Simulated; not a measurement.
An input for the program (Cs2SnI6 (Fm-3m)):

```yaml
crystal:
  lattice:
    - [0.0, 5.8138, 5.8138]
    - [5.8138, 0.0, 5.8138]
    - [5.8138, 5.8138, 0.0]
  atoms:
    - { symbol: Cs, position: [0.25, 0.25, 0.25] }
    - { symbol: Cs, position: [0.75, 0.75, 0.75] }
    - { symbol: Sn, position: [0.0, 0.0, 0.0] }
    - { symbol: I, position: [0.75464, 0.24536, 0.24536] }
    - { symbol: I, position: [0.24536, 0.75464, 0.24536] }
    - { symbol: I, position: [0.24536, 0.75464, 0.75464] }
    - { symbol: I, position: [0.75464, 0.24536, 0.75464] }
    - { symbol: I, position: [0.24536, 0.24536, 0.75464] }
    - { symbol: I, position: [0.75464, 0.75464, 0.24536] }
  host: atoms
kpoints:
  mp_grid: { grid: [2, 2, 2] }
  band_path:
    path:
      - [0.0, 0.0, 0.0]
      - [0.5, 0.0, 0.5]
      - [0.625, 0.25, 0.625]
      - [0.375, 0.375, 0.75]
      - [0.5, 0.5, 0.5]
      - [0.5, 0.25, 0.75]
    npoints: 1
hamiltonian:
  xc:
    exchange: pbe
    correlation: pbe
    exx: { coeff: inverse_dielectric }
scf:
  occupations: { method: fixed }
  n_extra_bands: 7
output:
  eigenvalues: true
```

```sh
dft run input.yaml --threads 3 --pin off --max-ram 64512MiB --backend cuda --events-out ev --progress --plain --runs-dir out --devices 1 --max-vram 24GiB  # rebuilt from the run's record
```

Q: How long will it take on 1 × NVIDIA H100 80GB HBM3 (shared by 3 runs) with 3 threads of AMD EPYC 7R13 (Zen 3), shared host, and how much memory?

It took 51 s; on shared hardware allow 25 s to 1.7 min. Peak host memory was 3.9 GiB. The sizes that set the cost: 7727 plane waves a state, 3 irreducible k points and 15 SCF cycles.

Exact exchange couples every pair of k points and filled bands, so it costs far more than a semilocal run.

[Paths, hosts, dates, memory and timing lines, banners, echoed tables and standing remarks are left out of the program output.]

[Logs are printed without paths, hosts, clocks, repeated set-up lines and the standing remarks that a program may print on its own settings, such as how far it seeks lower states.]

[Runs of the session that timed out or met a known fault of the program may be left out.]

[Cells called generated may have been cut or substituted from an entry of the Crystallography Open Database or the Materials Project.]

[Hosts, paths, dates, database ids (printed as entryN), source tags and the programs' standing remarks are cut or masked in the printed files.]
